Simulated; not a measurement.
**The substitutional impurity Br_C in SiC (P6_3mc) at charge −1**

One charge state (−1) of a substitutional impurity in SiC (P6_3mc), run in a cell of 108 host atoms with 1 C taken out and 1 Br put in.

Program: an electronic-structure code. Level of theory: plane-wave PAW DFT, r2SCAN; relaxation and single points of a defect supercell at fixed charge in a uniform background. Results are calculated unless marked as measured.

### Step 1. Set-up

The cell holds 108 atoms: 54 Si, 53 C and 1 Br. Cell: a = 9.236 Å, b = 9.236 Å, c = 15.108 Å, α = 90.0°, β = 90.0°, γ = 120.0°. It derives from SiC (space group P6_3mc). Nearest the centre at fractional (0.556, 0.444, 0.542): Br59 at 0.00 Å, Si89 at 1.89 Å, Si53 at 1.89 Å, Si101 at 1.89 Å, Si51 at 1.89 Å, C23 at 3.08 Å, C47 at 3.08 Å, C11 at 3.08 Å. The cell carries charge −1.

The host's dielectric constants go in as inputs: (7.09, 7.09, 7.35) for the electrons alone, (10.43, 10.43, 10.95) with the ions, computed on the host (DFPT, PBEsol, on the r2SCAN cell), and a cell off the functional's own equilibrium shifts the ionic part.

The cell's shortest repeat is 9.2 Å.

The run is spin-polarised, with the moment locked to 2 μB.

### Step 2. Relaxing the atoms, r2SCAN

Each atom starts 0.05 Å or so off its site in a random direction: a symmetric start keeps its symmetry, and would miss off-centre moves and Jahn–Teller distortions. Forces are taken at one point at (¼, ¼, ¼). The cell holds 1 electron more than the neutral one, with a uniform background that keeps it neutral on the whole. The moment is locked at 2 μB to get this spin state; other moments, where tried, are runs of their own.

The input, qm1_M2.relax/input.yaml:

```yaml
crystal:
  lattice:
    - [9.23599493, 0.0, 0.0]
    - [-4.61799746, 7.99860624, 0.0]
    - [0.0, 0.0, 15.1078644]
  atoms:
    - { symbol: Si, position: [0.11111111, 0.22222222, 0.8329854] }
    - { symbol: Si, position: [0.22222222, 0.11111111, 0.3329854] }
    - { symbol: Si, position: [0.22222222, 0.11111111, 0.66650102] }
[... 1 atom line left out ...]
    - { symbol: Si, position: [0.0, 0.0, 0.49972248] }
[... 3 atom lines left out ...]
    - { symbol: C, position: [0.11111111, 0.22222222, 0.70799668] }
[... 1 atom line left out ...]
    - { symbol: C, position: [0.22222222, 0.11111111, 0.54152848] }
[... 2 atom lines left out ...]
    - { symbol: Si, position: [0.22222222, 0.44444444, 0.3329854] }
    - { symbol: Si, position: [0.22222222, 0.44444444, 0.66650102] }
[... 1 atom line left out ...]
    - { symbol: Si, position: [0.0, 0.33333333, 0.49972248] }
[... 5 atom lines left out ...]
    - { symbol: C, position: [0.22222222, 0.44444444, 0.54152848] }
[... 5 atom lines left out ...]
    - { symbol: Si, position: [0.0, 0.66666667, 0.49972248] }
[... 2 atom lines left out ...]
    - { symbol: C, position: [0.0, 0.66666667, 0.37436694] }
[... 4 atom lines left out ...]
    - { symbol: Si, position: [0.44444444, 0.22222222, 0.8329854] }
    - { symbol: Si, position: [0.55555556, 0.11111111, 0.3329854] }
    - { symbol: Si, position: [0.55555556, 0.11111111, 0.66650102] }
[... 1 atom line left out ...]
    - { symbol: Si, position: [0.33333333, 0.0, 0.49972248] }
[... 2 atom lines left out ...]
    - { symbol: C, position: [0.33333333, 0.0, 0.37436694] }
    - { symbol: C, position: [0.44444444, 0.22222222, 0.70799668] }
[... 1 atom line left out ...]
    - { symbol: C, position: [0.55555556, 0.11111111, 0.54152848] }
[... 1 atom line left out ...]
    - { symbol: Si, position: [0.44444444, 0.55555556, 0.8329854] }
    - { symbol: Si, position: [0.55555556, 0.44444444, 0.3329854] }
    - { symbol: Si, position: [0.55555556, 0.44444444, 0.66650102] }
[... 1 atom line left out ...]
    - { symbol: Si, position: [0.33333333, 0.33333333, 0.49972248] }
[... 2 atom lines left out ...]
    - { symbol: C, position: [0.33333333, 0.33333333, 0.37436694] }
    - { symbol: C, position: [0.44444444, 0.55555556, 0.70799668] }
[... 1 atom line left out ...]
    - { symbol: Br, position: [0.55555556, 0.44444444, 0.54152848] }
[... 2 atom lines left out ...]
    - { symbol: Si, position: [0.55555556, 0.77777778, 0.3329854] }
    - { symbol: Si, position: [0.55555556, 0.77777778, 0.66650102] }
[... 1 atom line left out ...]
    - { symbol: Si, position: [0.33333333, 0.66666667, 0.49972248] }
[... 2 atom lines left out ...]
    - { symbol: C, position: [0.33333333, 0.66666667, 0.37436694] }
[... 2 atom lines left out ...]
    - { symbol: C, position: [0.55555556, 0.77777778, 0.54152848] }
[... 5 atom lines left out ...]
    - { symbol: Si, position: [0.66666667, 0.0, 0.49972248] }
[... 3 atom lines left out ...]
    - { symbol: C, position: [0.77777778, 0.22222222, 0.70799668] }
[... 3 atom lines left out ...]
    - { symbol: Si, position: [0.77777778, 0.55555556, 0.8329854] }
    - { symbol: Si, position: [0.88888889, 0.44444444, 0.3329854] }
    - { symbol: Si, position: [0.88888889, 0.44444444, 0.66650102] }
[... 1 atom line left out ...]
    - { symbol: Si, position: [0.66666667, 0.33333333, 0.49972248] }
[... 2 atom lines left out ...]
    - { symbol: C, position: [0.66666667, 0.33333333, 0.37436694] }
    - { symbol: C, position: [0.77777778, 0.55555556, 0.70799668] }
[... 1 atom line left out ...]
    - { symbol: C, position: [0.88888889, 0.44444444, 0.54152848] }
[... 2 atom lines left out ...]
    - { symbol: Si, position: [0.88888889, 0.77777778, 0.3329854] }
    - { symbol: Si, position: [0.88888889, 0.77777778, 0.66650102] }
[... 1 atom line left out ...]
    - { symbol: Si, position: [0.66666667, 0.66666667, 0.49972248] }
[... 2 atom lines left out ...]
    - { symbol: C, position: [0.66666667, 0.66666667, 0.37436694] }
    - { symbol: C, position: [0.77777778, 0.88888889, 0.70799668] }
[... 1 atom line left out ...]
    - { symbol: C, position: [0.88888889, 0.77777778, 0.54152848] }
    - { symbol: C, position: [0.77777778, 0.88888889, 0.04152848] }
  host:
    repeats: [3, 3, 1]
    atoms:
      - { symbol: Si, position: [0.33333333, 0.66666667, 0.8329854] }
      - { symbol: Si, position: [0.66666667, 0.33333333, 0.3329854] }
      # ... 10 more atoms of the perfect host
total_charge: -1
basis:
  ecutwfc: 500
  xc_grid: 2
hamiltonian:
  xc: r2scan
  pseudopotentials: { kind: paw, paw: { folder: soft_1 } }
kpoints:
  mp_grid: { grid: [1, 1, 1], shift: [0.25, 0.25, 0.25] }
magnetization:
  spin_polarized: true
  initial_magnetization: 2
  spin_locking: { lock_magnetization: hard }
scf:
  occupations: { method: fixed }
  max_iter: 60
output:
  forces: true
  charged_corrections:
    epsilon: [7.09, 7.09, 7.35]
    static_epsilon: [10.43, 10.43, 10.95]
    defect_position: [0.555556, 0.444444, 0.541528]
relax:
  f_tol: 0.02
  max_steps: 80
  random_displacement: { amplitude: 0.05, seed: 748 }
checkpoint:
  write: "../qm1_M2.relax.run"
  compress: false
  write_wavefunctions: true
  write_every: 100000
```

On the command line:

```
$ dft run input.yaml --threads 8 --pin off --max-ram 15073MiB --backend cpu --events-out ev --progress --plain --runs-dir out
```

Numbers of over 12 decimals in the logs are rounded to 6 here.

What it wrote:

```text
[... repeated set-up lines and file paths are left out, and long positions are rounded to six places ...]
Warning: This run holds its total moment fixed (magnetization.spin_locking.lock_magnetization: hard) and mixes its density by anderson or broyden (scf.mixing.algorithm, typed or taken by auto). [...]
Engine: dft, aarch64-unknown-linux-gnu
Pseudopotentials: kind: paw
Pseudopotential: Si, paw, valence charge 4, recommended cutoff 500 eV (meta_gga), soft_1/Si.paw
Pseudopotential: C, paw, valence charge 4, recommended cutoff 500 eV (meta_gga), soft_1/C.paw
Pseudopotential: Br, paw, valence charge 7, recommended cutoff 500 eV (meta_gga), soft_1/Br.paw
Functional definition: r2SCAN
  parameter k0 = 0.174
  parameter k1 = 0.065
  parameter a1 = 4.9479
  exchange = r2scan_x(k0 = k0, k1 = k1, a1 = a1)
  correlation = r2scan_c
Crystal: 108 atoms, lattice volume = 1116.095 Å³
Basis set: ecut = 500 eV, 28399 PW (Γ), exchange–correlation on 144×144×240 points (8 copies of the dense FFT grid, shifted against one another)
Bands: 327, of which v1, the nominal top of the filled ones, is band 218 counted from 1 (217 counted from 0)
Symmetry: 1 space group operations
k-points: 1
Non-local potential: Si, projectors of the file, l = 0: 2, l = 1: 2, l = 2: 1
Non-local potential: C, projectors of the file, l = 0: 2, l = 1: 2, l = 2: 1
Non-local potential: Br, projectors of the file, l = 0: 2, l = 1: 2, l = 2: 2
PAW form: soft (Blöchl's): semilocal exchange-correlation on the pseudo side does not see the compensation charge
PAW frozen core: Si, regenerated for the run's functional (the file was generated under x = pbe(κ = 0.804, μ = 0.219515), c = pbe(β = 0.066725))
PAW frozen core: C, regenerated for the run's functional (the file was generated under x = pbe(κ = 0.804, μ = 0.219515), c = pbe(β = 0.066725))
PAW frozen core: Br, regenerated for the run's functional (the file was generated under x = pbe(κ = 0.804, μ = 0.219515), c = pbe(β = 0.066725))
PAW one-centre angular grid: Si, 302 points (default); XC on 160 Gauss nodes
PAW one-centre angular grid: C, 302 points (default); XC on 219 of its mesh's 2255 points in the sphere
PAW one-centre angular grid: Br, 302 points (default); XC on 160 Gauss nodes
Initial density: superposition of atomic densities (chi_scale 0.1, normalization cell, long waves kept (reshape's long-wave potential 0.42 eV rms))
Starting moments: Σ|m| = 2 μB on 108 of 108 sites
Initial wavefunctions: pseudopotential atomic-orbital guess
Functional: x = r2scan, c = r2scan; τ floored in thin density (d = 2e-4 eV/Å³)
SCF iter   1: F=—  HF=-50724.002576 eV  |F-HF|=—  |Δ(HF+E_count)|=         —  Δρ=7.24e-2 (↑7.14e-2 ↓7.24e-2)  dr2=3.42e2  dr2_τ=7.45e0  dr2_m=1.22e-2  M=2.000 μB ∫|m|=2.000 μB  β_m=1.20  ethr=3.10e-3  ⟨swp⟩=5.0  Hψ=2242  notcnv=0  defer=204
preconditioner: auto → Resta (q_TF=auto, 2.333 Å⁻¹)  ε∞=3.8  [insulator: Δε(μ)=0.031 eV  Ē_g=13.779 eV  n_scr=244 (ndim 8)  ℏωp=23.2 eV  f_vac=0.000  ε∞_Penn≈3.8]
spin=Collinear: Resta preconditioning applied to the charge; magnetization (m = ρ↑ − ρ↓) channel mixes plain (no charge-response kernel on spin).
SCF iter   2: F=—  HF=-50660.321647 eV  |F-HF|=—  |Δ(HF+E_count)|=    6.37e1  Δρ=4.19e-2 (↑4.18e-2 ↓4.19e-2)  dr2=1.02e2  dr2_τ=3.94e-1  dr2_m=2.24e-2  M=2.000 μB ∫|m|=2.059 μB  β_m=1.20  ethr=3.10e-3  ⟨swp⟩=4.0  Hψ=1147  notcnv=0  defer=210  κ⁻¹=1.0e0(r=1)
SCF iter   3: F=—  HF=-50641.559518 eV  |F-HF|=—  |Δ(HF+E_count)|=    1.88e1  Δρ=1.76e-2 (↑1.76e-2 ↓1.74e-2)  dr2=1.20e1  dr2_τ=4.28e-2  dr2_m=1.62e-2  M=2.000 μB ∫|m|=2.378 μB  β_m=1.20  ethr=3.10e-3  ⟨swp⟩=5.5  Hψ=1497  notcnv=0  defer=212  κ⁻¹=8.8e-2(r=2)
SCF iter   4: F=—  HF=-50642.001010 eV  |F-HF|=—  |Δ(HF+E_count)|=   4.41e-1  Δρ=1.11e-2 (↑1.10e-2 ↓1.11e-2)  dr2=3.71e0  dr2_τ=1.63e-2  dr2_m=1.52e-3  M=2.000 μB ∫|m|=2.212 μB  β_m=1.20  ethr=2.74e-3  ⟨swp⟩=4.5  Hψ=1078  notcnv=0  defer=210  κ⁻¹=9.5e-3(r=3)
SCF iter   5: F=—  HF=-50642.540460 eV  |F-HF|=—  |Δ(HF+E_count)|=   5.39e-1  Δρ=4.48e-3 (↑4.48e-3 ↓4.45e-3)  dr2=7.17e-1  dr2_τ=3.64e-3  dr2_m=2.52e-3  M=2.000 μB ∫|m|=2.176 μB  β_m=1.20  ethr=8.50e-4  ⟨swp⟩=5.0  Hψ=811  notcnv=0  defer=214  κ⁻¹=6.8e-4(r=4)
SCF iter   6: F=—  HF=-50642.612043 eV  |F-HF|=—  |Δ(HF+E_count)|=   7.16e-2  Δρ=2.12e-3 (↑2.12e-3 ↓2.06e-3)  dr2=1.55e-1  dr2_τ=1.32e-3  dr2_m=2.75e-3  M=2.000 μB ∫|m|=2.241 μB  β_m=1.20  ethr=1.64e-4  ⟨swp⟩=5.0  Hψ=1120  notcnv=0  defer=214  κ⁻¹=3.6e-4(r=5)
SCF iter   7: F=—  HF=-50642.633386 eV  |F-HF|=—  |Δ(HF+E_count)|=   2.13e-2  Δρ=5.50e-4 (↑5.42e-4 ↓5.50e-4)  dr2=1.30e-2  dr2_τ=7.47e-5  dr2_m=1.64e-4  M=2.000 μB ∫|m|=2.188 μB  β_m=1.20  ethr=3.56e-5  ⟨swp⟩=5.0  Hψ=899  notcnv=0  defer=214  κ⁻¹=5.1e-5(r=6)
SCF iter   8: F=—  HF=-50642.634659 eV  |F-HF|=—  |Δ(HF+E_count)|=   1.27e-3  Δρ=3.80e-4 (↑3.76e-4 ↓3.80e-4)  dr2=4.21e-3  dr2_τ=2.88e-5  dr2_m=1.64e-5  M=2.000 μB ∫|m|=2.185 μB  β_m=1.20  ethr=2.99e-6  ⟨swp⟩=4.0  Hψ=896  notcnv=0  defer=214  κ⁻¹=1.4e-5(r=7)
SCF iter   9: F=—  HF=-50642.635282 eV  |F-HF|=—  |Δ(HF+E_count)|=   6.23e-4  Δρ=1.69e-4 (↑1.66e-4 ↓1.69e-4)  dr2=1.00e-3  dr2_τ=5.04e-6  dr2_m=8.35e-6  M=2.000 μB ∫|m|=2.190 μB  β_m=1.20  ethr=9.65e-7  ⟨swp⟩=3.5  Hψ=1133  notcnv=0  defer=214  κ⁻¹=1.2e-6(r=8)
SCF iter  10: F=—  HF=-50642.635523 eV  |F-HF|=—  |Δ(HF+E_count)|=   2.42e-4  Δρ=8.31e-5 (↑8.17e-5 ↓8.31e-5)  dr2=1.89e-4  dr2_τ=1.09e-6  dr2_m=3.02e-6  M=2.000 μB ∫|m|=2.189 μB  β_m=1.20  ethr=2.30e-7  ⟨swp⟩=2.0  Hψ=885  notcnv=0  defer=214  κ⁻¹=1.8e-6(r=8)
SCF iter  11: F=—  HF=-50642.635627 eV  |F-HF|=—  |Δ(HF+E_count)|=   1.04e-4  Δρ=1.93e-5 (↑1.93e-5 ↓1.85e-5)  dr2=1.99e-5  dr2_τ=7.35e-8  dr2_m=4.97e-7  M=2.000 μB ∫|m|=2.188 μB  β_m=1.20  ethr=4.33e-8  ⟨swp⟩=2.5  Hψ=951  notcnv=0  defer=214  κ⁻¹=2.3e-6(r=8)
SCF iter  12: F=-50642.635626 eV  HF=-50642.635629 eV  |F-HF|=2.65e-6  |Δ(HF+E_count)|=   1.53e-6  Δρ=1.14e-5 (↑1.13e-5 ↓1.14e-5)  dr2=5.58e-6  dr2_τ=2.44e-8  dr2_m=1.88e-8  M=2.000 μB ∫|m|=2.188 μB  ethr=2.29e-9  ⟨swp⟩=5.0  Hψ=1969  notcnv=0
SCF 1 converged in 12 iterations: F = -50642.635626 eV  dr2 = 5.58e-6
  greatest PAW one-centre occupation: 0.950 electrons in one spin orbital (limit 2), on the Br atom at site 58 (counted from 0), in its partial waves of l = 0
relax step   1: F+E_penalty+E_count = -50642.63562621 eV  Δ(F+E_penalty+E_count) = +0.000e0 eV  max|allowed force component| = 1.444e1 eV/Å  Δτ_max = 0.0000 Å  (12 SCF iters, dr2 threshold 1.00e-5 eV, accepted)
[... the SCF cycles and remarks between the steps are left out from here to the last step ...]
[...]
relax step  11: F+E_penalty+E_count = -50656.65465032 eV  Δ(F+E_penalty+E_count) = +6.312e-3 eV  max|allowed force component| = 2.701e-1 eV/Å  Δτ_max = 0.0910 Å  (10 SCF iters, dr2 threshold 1.69e-6 eV, rejected (line search))
relax step  12: F+E_penalty+E_count = -50656.66954864 eV  Δ(F+E_penalty+E_count) = -8.586e-3 eV  max|allowed force component| = 6.409e-2 eV/Å  Δτ_max = 0.0455 Å  (11 SCF iters, accepted)
relax step  13: F+E_penalty+E_count = -50656.67011044 eV  Δ(F+E_penalty+E_count) = -5.618e-4 eV  max|allowed force component| = 6.717e-2 eV/Å  Δτ_max = 0.0221 Å  (9 SCF iters, dr2 threshold 1.09e-6 eV, accepted)
relax step  14: F+E_penalty+E_count = -50656.67124502 eV  Δ(F+E_penalty+E_count) = -1.135e-3 eV  max|allowed force component| = 1.965e-2 eV/Å  Δτ_max = 0.0136 Å  (8 SCF iters, dr2 threshold 1.19e-6 eV, accepted)
iter 1 solved again at ethr=2.12e-11 eV; its pass at ethr=3.10e-3 eV (dr2=9.25e-8 eV) is discarded
SCF iter   1: F=—  HF=-50656.671245 eV  |F-HF|=—  |Δ(HF+E_count)|=         —  Δρ=1.52e-6 (↑1.52e-6 ↓1.48e-6)  dr2=9.25e-8  dr2_τ=3.64e-10  dr2_m=1.31e-9  M=2.000 μB ∫|m|=2.953 μB  β_m=1.20  ethr=2.12e-11  ⟨swp⟩=1.0  Hψ=1474  notcnv=0  defer=213
SCF iter   2: F=-50656.671245 eV  HF=-50656.671245 eV  |F-HF|=6.34e-9  |Δ(HF+E_count)|=   1.34e-8  Δρ=1.12e-6 (↑1.12e-6 ↓1.09e-6)  dr2=4.91e-8  dr2_τ=1.89e-10  dr2_m=1.65e-10  M=2.000 μB ∫|m|=2.953 μB  ethr=2.12e-11  ⟨swp⟩=2.0  Hψ=1480  notcnv=0
SCF 15 converged in 2 iterations: F = -50656.671245 eV  dr2 = 4.91e-8
relax step  15: F+E_penalty+E_count = -50656.67124504 eV  Δ(F+E_penalty+E_count) = -1.777e-8 eV  max|allowed force component| = 1.965e-2 eV/Å  Δτ_max = 0.0000 Å  (2 SCF iters, accepted)
NSCF: frozen V_eff on 1 k-points
the band table was solved once a step of the walk had ended and its energy, with any forces and stress, was formed, with the checks that follow a solve (3423 applications of the Hamiltonian). They found nothing against the state; [...]
iter 1 solved again at ethr=1.12e-11 eV; its pass at ethr=3.10e-3 eV (dr2=4.90e-8 eV) is discarded
SCF iter   1: F=—  HF=-50656.671245 eV  |F-HF|=—  |Δ(HF+E_count)|=         —  Δρ=1.12e-6 (↑1.12e-6 ↓1.09e-6)  dr2=4.90e-8  dr2_τ=1.89e-10  dr2_m=1.67e-10  M=2.000 μB ∫|m|=2.953 μB  β_m=1.20  ethr=1.12e-11  ⟨swp⟩=1.0  Hψ=1822  notcnv=0
SCF iter   2: F=-50656.671245 eV  HF=-50656.671245 eV  |F-HF|=7.13e-9  |Δ(HF+E_count)|=   6.79e-9  Δρ=8.33e-7 (↑8.33e-7 ↓8.27e-7)  dr2=2.63e-8  dr2_τ=1.09e-10  dr2_m=2.08e-11  M=2.000 μB ∫|m|=2.953 μB  ethr=1.12e-11  ⟨swp⟩=3.0  Hψ=1102  notcnv=0
SCF 16 converged in 2 iterations: F = -50656.671245 eV  dr2 = 2.63e-8
NSCF: frozen V_eff on 1 k-points
the band table was solved once a step of the walk had ended and its energy, with any forces and stress, was formed, with the checks that follow a solve (2127 applications of the Hamiltonian). They found nothing against the state; [...]
SCF converged after 2 iterations
Stability not checked: this state was not tested for a lower state beside it, because the mixer in use, unlike msr1, does not test its closes by its own steps (another_mixer; see scf.mixing.algorithm and scf.lower_state_search)
Magnetization: 2.0000 μB (219.0000 up, 217.0000 down)
Absolute magnetization: 2.9604 μB (∫|ρ↑−ρ↓|, with the PAW one-centre terms)
Spin contamination: 0.3136 ħ² per cell (⟨S²⟩ above its minimum at these occupations)
Per-site moments (μB) at R_I (Å): [(0.000488148, 0.774614), (0.00453361, 0.767797), (0.00207165, 0.773924), [... 105 left out ...]
Free energy (F): -50656.671245 eV
Harris-Foulkes:  -50656.671245 eV  (|F-HF|=7.13e-9)
Internal energy: -50656.671245 eV  (E = F + TS)
E sigma→0 (E₀):  -50656.671245 eV
Fermi energy:    12.334326 (↑ 12.334326, ↓ 11.517217) eV
--- Per-component energies (eV) ---
  E_band       = 1424.465916
  E_kinetic    = 7304.226814
  E_local      = -5119.006402  (includes V_loc(G=0)·N_el)
  E_nonlocal   = 2417.396835
  E_hartree    = 1737.240897
  E_xc         = -5636.633051
  E_vxc        = -6449.276414  (∫ρ·V_xc dr)
  E_paw        = -35711.711660  (= ΣΔE_a)
  E_vpaw       = -503.841828  (= ΣTr[D̂ρ^β])
  E_aug_tail   = 0.000795  (compensation charges beyond the density's cutoff)
  E_vtau       = 300.484660  (kinetic-family band-sum trace: ∫τ·v_τ [+ j·A + Jᵃ·Aᵃ] dr)
  E_ewald      = -15642.586876
  E_core_change = -5.598597  (= ΣΔE_core)
  E_smearing   = -0.000000  (= −TS)
  E_closure    = 0.000000  (closes the sum)
  E_deformation_potential = -18.219463  (in the stress; not in F)
  Σ components = -50656.671245   (vs F -50656.671245, Δ=0.00e0)
--- Forces (eV/Å), atoms counted from 1 ---
  atom   1  Si    -0.00258695     0.00081769    -0.00089659
  atom   2  Si    -0.00113750    -0.00198255    -0.00056592
  [... 8 atoms left out ...]
  atom  11  C     -0.00166991     0.00288837     0.00002021
  [... 11 atoms left out ...]
  atom  23  C     -0.00285896    -0.00470347    -0.00384411
  [... 23 atoms left out ...]
  atom  47  C     -0.00051159     0.00163321    -0.00308323
  [... 3 atoms left out ...]
  atom  51  Si     0.00122705    -0.00219988     0.00962821
  [... 1 atom left out ...]
  atom  53  Si    -0.01533940    -0.00647643    -0.00001881
  [... 5 atoms left out ...]
  atom  59  Br     0.01635994    -0.01798993     0.01647786
  [... 11 atoms left out ...]
  atom  71  C      0.00142326     0.00690450    -0.00559444
  [... 17 atoms left out ...]
  atom  89  Si     0.00260430    -0.00040704     0.00802512
  [... 11 atoms left out ...]
  atom 101  Si     0.00631478     0.01966109     0.00166187
  [... 5 atoms left out ...]
  atom 107  C     -0.00014921    -0.00076083     0.00330253
  [... 1 atom left out ...]
  max |Σ_I F_I| component: 2.45e-2 eV/Å
--- Charged-cell corrections in eV (Makov–Payne, q = -1.000 e, ε = [10.430, 10.430, 10.950]) ---
  F (periodic)     = -50656.671245  (uncorrected; the corrections below are reported, never added to it)
  E_corr1          = +0.166523  (monopole, q²α_M/2ε̄L, of the cell on which ε is isotropic)
  F Makov-Payne    = -50656.504722  (F + E_corr1; no measured alignment; for a localised charge, not one spread in a band: unchecked)
  no potential alignment in this run, which stands beside a crystal: run the host's input off dft write-host-input, and read the two finished runs by dft place-levels (neither reads a slab, a wire or a sheet, whose cell leaves a vacuum)
--- Band table (eV) ---
  k-point 0 ↑: bands = ["-8.6565", "-6.3559", "-6.1129", "-5.9271", [... 319 left out ...] "18.2620", "18.2810", "18.3085", "18.3334"]
  k-point 0 ↓: bands = ["-8.6257", "-6.3131", "-6.0841", "-5.8783", [... 319 left out ...] "18.2949", "18.3129", "18.3417", "18.3649"]
--- Relaxed structure (15 steps of the walk, 13 accepted, 0 SCFs on fresh bases) ---
  F+E_penalty+E_count = -50656.67124504 eV   max|allowed force component| = 1.965e-2 eV/Å
  atoms:
    - { symbol: Si, position: [0.113623, 0.222885, 0.833726] }
    - { symbol: Si, position: [0.219208, 0.109200, 0.329484] }
    [... 8 atoms left out ...]
    - { symbol: C, position: [0.219931, 0.105546, 0.543892] }
    [... 11 atoms left out ...]
    - { symbol: C, position: [0.219080, 0.448506, 0.543455] }
    [... 23 atoms left out ...]
    - { symbol: C, position: [0.549916, 0.106100, 0.544028] }
    [... 3 atoms left out ...]
    - { symbol: Si, position: [0.557041, 0.445491, 0.702780] }
    [... 1 atom left out ...]
    - { symbol: Si, position: [0.260848, 0.298685, 0.486672] }
    [... 5 atoms left out ...]
    - { symbol: Br, position: [0.549790, 0.439451, 0.542506] }
    [... 11 atoms left out ...]
    - { symbol: C, position: [0.555397, 0.781665, 0.541657] }
    [... 17 atoms left out ...]
    - { symbol: Si, position: [0.701379, 0.299162, 0.486766] }
    [... 11 atoms left out ...]
    - { symbol: Si, position: [0.688317, 0.711124, 0.491514] }
    [... 5 atoms left out ...]
    - { symbol: C, position: [0.892820, 0.781961, 0.542079] }
    [... 1 atom left out ...]
```

Run time: 11 min. Hardware: 8 threads of Arm Neoverse V1, shared host; peak memory 5.5 GiB.

(Part 1 of 2 ends here.)

[Logs are printed without paths, hosts, clocks, repeated set-up lines and the standing remarks that a program may print on its own settings, such as how far it seeks lower states.]

[Hosts, paths, dates, database ids (printed as entryN), source tags and the programs' standing remarks are cut or masked in the printed files.]

[A defect's name tells the site on which it was built; relaxed atoms can leave that site.]

[For some hosts the program warned that the k-mesh of the response run may be too coarse for force constants and the static dielectric constant; such warnings are not shown here.]
